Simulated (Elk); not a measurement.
**Collinear magnetic orders of BaMn2As2 with Elk**

Aim: find out whether BaMn2As2 carries moments, and which collinear order costs least.

Main program and level: Elk 11.2.3 (patched build); PBE; all-electron APW+lo, Dirac cores, scalar-relativistic bands.

Experimental background.

“Pressure Induced Metallization of BaMn2As2” (2011, arxiv:1110.4969) quotes from earlier work for BaMn2As2, tetragonal ThCr2Si2-type (bulk crystal): moment (local ordered moment per Mn) about 3.88 μB [literature value quoted in the introduction, from another sample].

Report form: the programs' logs are mostly left out.

### 1. The starting structure

Symmetry: I4/mmm, No. 139, tetragonal system. The conventional cell has a = 4.264 Å, b = 4.264 Å, c = 13.381 Å, α = 90.00°, β = 90.00°, γ = 90.00°. Ba has 8 As at 3.54 Å nearest. Nearest to Mn lie 4 As at 2.61 Å. Nearest to As lie 4 Mn at 2.61 Å and 4 Ba at 3.54 Å. Farther neighbours are not listed.

The cell comes from a database of computed structures and need not be the stable phase.

### 2. Run 1 (ferro ++)

Parallel moments need no larger cell; this start tests for a ferromagnetic state only.

The last three numbers of an atom's line are a seed field in its sphere. It points against the wanted moment and shrinks by the factor reducebf each loop.

elk.in

```
tasks
  0

xctype
  20

rgkmax
  7.0

nempty
  8

swidth
  0.001837

reducebf
  0.5

epsengy
  1e-05

maxscl
  100

lmaxi
  3

spinpol
  .true.

sppath
  './'

avec
  -4.02859327759 4.02859327759 12.64318528189
  4.02859327759 -4.02859327759 12.64318528189
  4.02859327759 4.02859327759 -12.64318528189

atoms
  3
  'Ba.in'
  1
  0.0000000000 0.0000000000 0.0000000000   0.000000 0.000000 0.000000
  'Mn.in'
  2
  0.7500000000 0.2500000000 0.5000000000   0.000000 0.000000 -0.175000
  0.2500000000 0.7500000000 0.5000000000   0.000000 0.000000 -0.175000
  'As.in'
  2
  0.6380767200 0.6380767200 0.0000000000   0.000000 0.000000 0.000000
  0.3619232800 0.3619232800 0.0000000000   0.000000 0.000000 0.000000

ngridk
  12 12 12
```

The run is started by

```sh
> OMP_NUM_THREADS=4 elk
```

Elapsed: 24 min, on 4 threads of Arm Neoverse V2, shared host; peak memory 0.79 GiB.

Spin moment in the muffin-tin sphere by atom:

| atom | spin moment in the muffin-tin sphere (μB) |
| --- | --- |
| Ba1 | 0.04 |
| Mn2 | 3.66 |
| Mn3 | 3.66 |
| As4 | -0.07 |
| As5 | -0.07 |

Numbers from this step:

```
density of states at the Fermi level : 4.562 states/eV/cell
moment between the spheres           : 0.5782 μB
magnetization                        : 7.794 μB
final state                          : ferromagnetic
```

After 25 cycles the largest moment stands at 3.66 μB.

### 3. Order 2, typed as antiferro +-

Another pattern of signs weighs the neighbour shells otherwise.

elk.in, as its differences from that of step 2:

```diff
@@ -46,3 +46,3 @@
   0.7500000000 0.2500000000 0.5000000000   0.000000 0.000000 -0.175000
-  0.2500000000 0.7500000000 0.5000000000   0.000000 0.000000 -0.175000
+  0.2500000000 0.7500000000 0.5000000000   0.000000 0.000000 0.175000
   'As.in'
```

The run is started by

```sh
> OMP_NUM_THREADS=4 elk
```

Elapsed: 18 min, on 4 threads; peak memory 0.75 GiB; 71 min of CPU time.

Spin moment in the muffin-tin sphere by atom:

| atom | spin moment in the muffin-tin sphere (μB) |
| --- | --- |
| Ba1 | 0.00 |
| Mn2 | 3.75 |
| Mn3 | -3.75 |
| As4 | 0.00 |
| As5 | 0.00 |

Numbers from this step:

| Quantity | Value |
| --- | --- |
| density of states at the Fermi level | 0.06068 states/eV/cell |
| moment between the spheres | 0 μB |
| magnetization | 0 μB |
| final state | antiferromagnetic |

It lies 392 meV a seeded atom under the first start, and its largest moment is 3.75 μB against 3.66 μB.

### 4. Order 3, typed as no spin polarisation

This run holds no moments, which gives a state to set the others against.

elk.in, as its differences from that of step 3:

```diff
@@ -15,5 +15,2 @@
 
-reducebf
-  0.5
-
 epsengy
@@ -26,5 +23,2 @@
   3
-
-spinpol
-  .true.
 
@@ -45,4 +39,4 @@
   2
-  0.7500000000 0.2500000000 0.5000000000   0.000000 0.000000 -0.175000
-  0.2500000000 0.7500000000 0.5000000000   0.000000 0.000000 0.175000
+  0.7500000000 0.2500000000 0.5000000000   0.000000 0.000000 0.000000
+  0.2500000000 0.7500000000 0.5000000000   0.000000 0.000000 0.000000
   'As.in'
```

The run is started by

```sh
> OMP_NUM_THREADS=4 elk
```

It took 2.2 min on 4 threads; peak memory 0.36 GiB; 8.8 min of CPU time.

Numbers from this step:

| Quantity | Value |
| --- | --- |
| density of states at the Fermi level | 11.03 states/eV/cell |
| final state | non-magnetic (no spin polarisation) |

It lies 810 meV a seeded atom over the first start.

### 5. The states side by side

These are free energies at a smearing of 0.05 eV, so its entropy term is in the differences. They are divided by the number of seeded atoms, so that cells of unlike size compare.

Orders:

| start | final state | typed order kept | energy over the lowest (meV a seeded atom) | largest sphere moment (μB) | net moment (μB a primitive cell) | DOS at the Fermi level (states/eV a primitive cell) | mesh matched | CPU time (s) |
| --- | --- | --- | --- | --- | --- | --- | --- | --- |
| ferro ++ | ferromagnetic | yes | 392.4 | 3.66 | 7.794 | 4.562 | yes | 5727 |
| antiferro +- | antiferromagnetic | yes | 0 | 3.749 | 0 | 0.06068 | yes | 4284 |
| no spin polarisation | non-magnetic | - | 1202 | 0 | 0 | 11.03 | yes | 525 |

### 6. What came out

```
lowest state found                 : antiferromagnetic (typed antiferro +-)
largest site moment                : 3.75 μB
next state                         : ferromagnetic, 392 meV a seeded atom higher
energy gained by spin polarisation : 1202 meV a seeded atom
```

In words: The lowest state found is antiferromagnetic, reached from the start antiferro +-, with moments up to 3.75 μB. The next state costs 392 meV a seeded atom. Only 3 starts are shown; other collinear patterns, canted and longer-period orders are not. Computed site moments are spin alone, inside the muffin-tin sphere; measured ones also hold the orbital part and what lies outside the sphere, and fluctuations can lower them.

Computed beside measured:

| quantity | measured | PBE |
| --- | --- | --- |
| moment (Mn) (μB) | 3.88 | 3.75 (-3.4 %) |

Measured values from arxiv:1110.4969 (2011).

Verdict: The moment is off by -3.4 %. No cell relaxation is part of this session.

[Logs and program files are shortened in this print: banners, set-up blocks, solver, clock and traceback lines can be left out without a mark of their own.]

[Logs are printed without paths, hosts, clocks, repeated set-up lines and the standing remarks that a program may print on its own settings, such as how far it seeks lower states.]

[Hosts, paths, dates, database ids (printed as entryN), source tags and the programs' standing remarks are cut or masked in the printed files.]

[Where a cell is said to come from a database of computed structures, the database is the Materials Project.]
